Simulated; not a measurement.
# BaCr2As2: parallel and opposed starts, part 2 of 2

Wanted: the moments of BaCr2As2 and the energy of each order that was tried.

Plane-wave spin-polarised DFT; first run at PBEsol; each input names its own settings.

So far, largest site moment (μB): step 2 (start 1: ferro ++) 2.14; step 3 (antiferromagnetic, start moments [0.0, 2.5, -2.5, 0.0, 0.0] μB …) 2.40.

In doubt: warnings of the run leave room for a lower electronic state (step 5), so energies may not be the lowest and differences between runs may mislead; couplings from runs with rigid moments are approximate, which bears on exchange couplings and what follows from them.

## Step 4: Order 3, typed as antiferro q=(1/2,1/2,1/2) +−−+

Level of this step: PBEsol; plane-wave spin-polarised DFT, collinear, default PAW files, self-consistent single point.

Wavevectors q are in fractions of the reciprocal vectors of the first cell as typed.

This order needs a doubled cell of 10 atoms.

Contents of input.yaml:

```yaml
crystal:
  lattice:
    - [-4.130208, 4.130208, 12.993382]
    - [0.0, 0.0, 12.993382]
    - [0.0, 4.130208, 0.0]
  atoms:
    - { symbol: Ba, position: [0.0, 0.0, 0.0] }
    - { symbol: Ba, position: [0.5, 0.0, 0.0] }
    - { symbol: Cr, position: [0.0, 0.25, 0.5], spin: 2.5 }
    - { symbol: Cr, position: [0.5, 0.25, 0.5], spin: -2.5 }
    - { symbol: Cr, position: [0.5, 0.75, 0.5], spin: -2.5 }
    - { symbol: Cr, position: [0.0, 0.75, 0.5], spin: 2.5 }
    - { symbol: As, position: [0.0, 0.351788, 0.0] }
    - { symbol: As, position: [0.5, 0.351788, 0.0] }
    - { symbol: As, position: [0.0, 0.648212, 0.0] }
    - { symbol: As, position: [0.5, 0.648212, 0.0] }
magnetization:
  spin_polarized: true
kpoints:
  mp_grid: { grid: [6, 12, 12] }
hamiltonian:
  xc: pbesol
scf:
  occupations: { method: fermi_dirac, width: 0.1 }
checkpoint:
  write: ground.run
  compress: false
  write_wavefunctions: false
  write_every: 100000
```

On the command line:

```
> dft run input.yaml --threads 4 --pin off --max-ram 8192MiB --backend cpu --events-out ev --progress --plain --runs-dir out
```

Numbers of over 12 decimals in the logs are rounded to 6 here.

The program printed:

```text
[...]
Crystal: 10 atoms, lattice volume = 221.649 Å³
Basis set: ecut = 420 eV, 4315 PW (Γ), FFT grids on a1−a2−a3, a2, a3
Bands: 88, of which v1, the nominal top of the filled ones, is band 68 counted from 1 (67 counted from 0)
Symmetry: 16 space group operations
[...]
k-points: 100 of 864
[...]
Starting moments: Σ|m| = 10 μB on 4 of 10 sites
[...]
Free energy (F): -44378.845953 eV
[...]
Internal energy: -44378.630672 eV  (E = F + TS)
E sigma→0 (E₀):  -44378.738313 eV
Entropy (-TS):   -0.215281 eV (-21.528 meV/atom)
Fermi energy:    11.398635 eV
[...]
[key lines of the parts left out:]
SCF converged after 13 iterations
Magnetization: 0.0000 μB (68.0000 up, 68.0000 down)
```

Wall time 75 s (4 threads of Arm Neoverse V2, shared host); peak memory 2.4 GiB.

Site moment by atom:

| atom | site moment (μB) |
| --- | --- |
| Ba1 | 0.00 |
| Ba2 | 0.00 |
| Cr3 | 2.43 |
| Cr4 | -2.43 |
| Cr5 | -2.43 |
| Cr6 | 2.43 |
| As7 | 0.00 |
| As8 | 0.00 |
| As9 | 0.00 |
| As10 | 0.00 |

The run ends antiferromagnetic, with moments up to 2.43 μB, 32.7 meV an atom below the first run in free energy.

## Step 5: Start 4: antiferro q=(0,0,1/2) +−−+

The density is converged from the given moments; the state reached depends on that start.

The cell is doubled to 10 atoms to hold this order.

This run holds the same structure in another cell (a 14.246 → 7.123 Å, b 12.993 → 7.123 Å, c 4.130 → 14.246 Å, α 90.0 → 146.3°, β 73.1 → 146.3°, γ 24.2 → 48.4°).

input.yaml, the sections that differ from step 4:

```yaml
crystal:
  lattice:
    - [-2.065104, 2.065104, 6.496691]
    - [2.065104, -2.065104, 6.496691]
    - [4.130208, 4.130208, -12.993382]
  atoms:
    - { symbol: Ba, position: [0.0, 0.0, 0.0] }
    - { symbol: Ba, position: [0.0, 0.0, 0.5] }
    - { symbol: Cr, position: [0.75, 0.25, 0.25], spin: 2.5 }
    - { symbol: Cr, position: [0.75, 0.25, 0.75], spin: -2.5 }
    - { symbol: Cr, position: [0.25, 0.75, 0.25], spin: -2.5 }
    - { symbol: Cr, position: [0.25, 0.75, 0.75], spin: 2.5 }
    - { symbol: As, position: [0.351788, 0.351788, 0.0] }
    - { symbol: As, position: [0.351788, 0.351788, 0.5] }
    - { symbol: As, position: [0.648212, 0.648212, 0.0] }
    - { symbol: As, position: [0.648212, 0.648212, 0.5] }
kpoints:
  mp_grid: { grid: [12, 12, 6] }
# magnetization, hamiltonian, scf, checkpoint: as in step 4
```

The program printed:

```text
[...]
Crystal: 10 atoms, lattice volume = 221.649 Å³
Basis set: ecut = 420 eV, 4339 PW (Γ), FFT grids on a1+a2+a3, a2, −a1+a2
Bands: 88, of which v1, the nominal top of the filled ones, is band 68 counted from 1 (67 counted from 0)
Symmetry: 8 space group operations
[...]
k-points: 154 of 864
[...]
Starting moments: Σ|m| = 10 μB on 4 of 10 sites
[...]
Free energy (F): -44378.075529 eV
[...]
Internal energy: -44377.729677 eV  (E = F + TS)
E sigma→0 (E₀):  -44377.902603 eV
Entropy (-TS):   -0.345852 eV (-34.585 meV/atom)
Fermi energy:    11.443858 eV
[...]
[key lines of the parts left out:]
SCF converged after 13 iterations
Magnetization: 0.0000 μB (68.0000 up, 68.0000 down)
```

Wall time 2 min (4 threads); peak memory 3.3 GiB; 7.8 min of CPU time.

The run ends antiferromagnetic, with moments up to 2.20 μB, 44.4 meV an atom above the first run in free energy.

## Step 6: Ranking

Lowest of the starts tried; no proof of the ground state. Ranking, by row:

| typed order | final state | order kept | energy over the lowest (meV an atom) | energy (meV a magnetic atom) | largest moment (μB) | net moment (μB a cell) | atoms |
| --- | --- | --- | --- | --- | --- | --- | --- |
| antiferro q=(1/2,1/2,1/2) +--+ | antiferromagnetic | yes | 0 | 0 | 2.427 | 0 | 10 |
| antiferro +- | antiferromagnetic | yes | 7.614 | 19.04 | 2.397 | 0 | 5 |
| ferro ++ | ferromagnetic | yes | 32.69 | 81.72 | 2.139 | 4.687 | 5 |
| antiferro q=(0,0,1/2) +--+ | antiferromagnetic | yes | 77.04 | 192.6 | 2.2 | 0 | 10 |

## Step 7: Do the couplings give these energies?

Couplings from a run on the lowest state (rigid moments), the nearest shells, then any above a tenth of the largest J:

| pair | distance (Å) | mean J (meV) | range within the shell (meV) |
| --- | --- | --- | --- |
| Cr–Cr | 2.92 | -4.15 | 0 |
| Cr–Cr | 4.13 | 26.1 | 0 |
| Cr–Cr | 5.84 | -3.75 | 0 |
| Cr–Cr | 6.50 | 1.81 | 0 |
| Cr–Cr | 6.53 | -0.207 | 0 |
| Cr–Cr | 7.12 | -0.606 | 0 |
| Cr–Cr | 7.70 | 0.236 | 0.29 |
| Cr–Cr | 8.26 | -0.967 | 0 |

With E = −Σ J e·e over ordered pairs, summed pair by pair out to 10.53 Å, the orders cost (meV a magnetic atom):

| typed order | self-consistent | from the couplings |
| --- | --- | --- |
| antiferro q=(1/2,1/2,1/2) +--+ | 0.0 | 0.0 |
| antiferro +- | 19.0 | 16.2 |
| ferro ++ | 81.7 | 55.6 |
| antiferro q=(0,0,1/2) +--+ | 192.6 | 237.5 |

## Step 8: Outcome

| Property | Result |
| --- | --- |
| lowest state found | antiferromagnetic (typed antiferro q=(1/2,1/2,1/2) +−−+) |
| largest site moment in that state | 2.43 μB |
| net moment a cell in that state | 0 μB |
| next state | antiferromagnetic, 19.0 meV a magnetic atom higher |

Of the runs that finished, the antiferromagnetic state from the start «antiferro q=(1/2,1/2,1/2) +−−+» lies lowest, with moments up to 2.43 μB, 19 meV a magnetic atom below the next, another antiferromagnetic state. The couplings rank the orders as the self-consistent runs do; the largest miss is 44.9 meV, on an order at 193 meV. These are free energies at a smearing of 0.1 eV; extrapolated to zero width the step to the next state is 24.6 meV a magnetic atom.

**Limits.** Only free energies at a smearing of 0.1 eV are compared; with states at the Fermi level the differences shift at zero width. Only 4 distinct collinear end states were compared; further patterns, canted and longer-period orders are not in the ranking. Computed site moments are spin alone, inside a sphere; measured ones hold the orbital part as well. The cell is a computed entry of a database, at its computed volume; whether it is the phase that this substance takes at low temperature was not checked, so the results belong to this structure alone.

Computed beside measured:

```
        quantity  measured          PBEsol
moment (Cr) (μB)      1.88  2.43 (+29.1 %)
```

Measured values from arxiv:1701.03127 (2017).

Verdict: The moment is off by +29.1 %. No cell relaxation is part of this session.

[Logs and program files are shortened in this print: banners, set-up blocks, solver, clock and traceback lines can be left out without a mark of their own.]

[Logs are printed without paths, hosts, clocks, repeated set-up lines and the standing remarks that a program may print on its own settings, such as how far it seeks lower states.]

[Hosts, paths, dates, database ids (printed as entryN), source tags and the programs' standing remarks are cut or masked in the printed files.]

[Where a cell is said to come from a database of computed structures, the database is the Materials Project.]
